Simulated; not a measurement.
Records of electronic-structure calculations.

### Convergence of a linear-scaling basis for amorphous Si (169 atoms)

The cell holds 169 atoms: 169 Si. Its edges and angles: a = 15.165 Å, b = 15.165 Å, c = 15.165 Å, α = 90.0°, β = 90.0°, γ = 90.0°. 169 atoms (169 Si) placed at random at 2.26 g/cm^3, melted at 2500 K for 20 ps at fixed volume with the modified Tersoff potential (Kumagai, Izumi, Hara and Sakai, Comput. Mater. Sci. 39, 457 (2007)). Quenched from 2500 K to 300 K at 20 K/ps and fixed volume, held 5 ps. The density is a measured one.

| Item | Value |
| --- | --- |
| method | Kohn-Sham DFT, PBE, PAW (set soft_2), plane waves (and 3 further levels or steps) |
| program | unnamed code |
| settings of one run | cutoff 420 eV, 1×1×1 k-mesh, Gaussian occupations, smearing width 0.025 eV, threads 4, repeats 1×1×1, PAW set soft 2 |
| cost | 10 runs, 19 min in all on 4 threads of Arm Neoverse V2, shared host (the runs of this entry) |
| notes | One k-point samples the zone, so gaps and level spacings can miss the band edges. The pressure of a single frame lacks the kinetic term. Sampling is at Γ alone, for a cell whose shortest periodic width is 15 Å, which is coarse for a cell with partly filled levels. |
| free energy per atom | -635.5129 eV/atom |
| pressure | 0.05908 GPa |
| r.m.s. force component | 0.4557 eV/Å |
| wall time of the 10 DFT runs | 19 min |

Against plane waves at 420 eV, the forces differ by 0.36 meV/Å (0.080 %) with support functions medium, and by 0.093 meV/Å in the closest run (support functions high). Differences between support functions and plane waves include what basis error the plane-wave run still has.

[Hosts, paths, dates, database ids (printed as entryN), source tags and the programs' standing remarks are cut or masked in the printed files.]
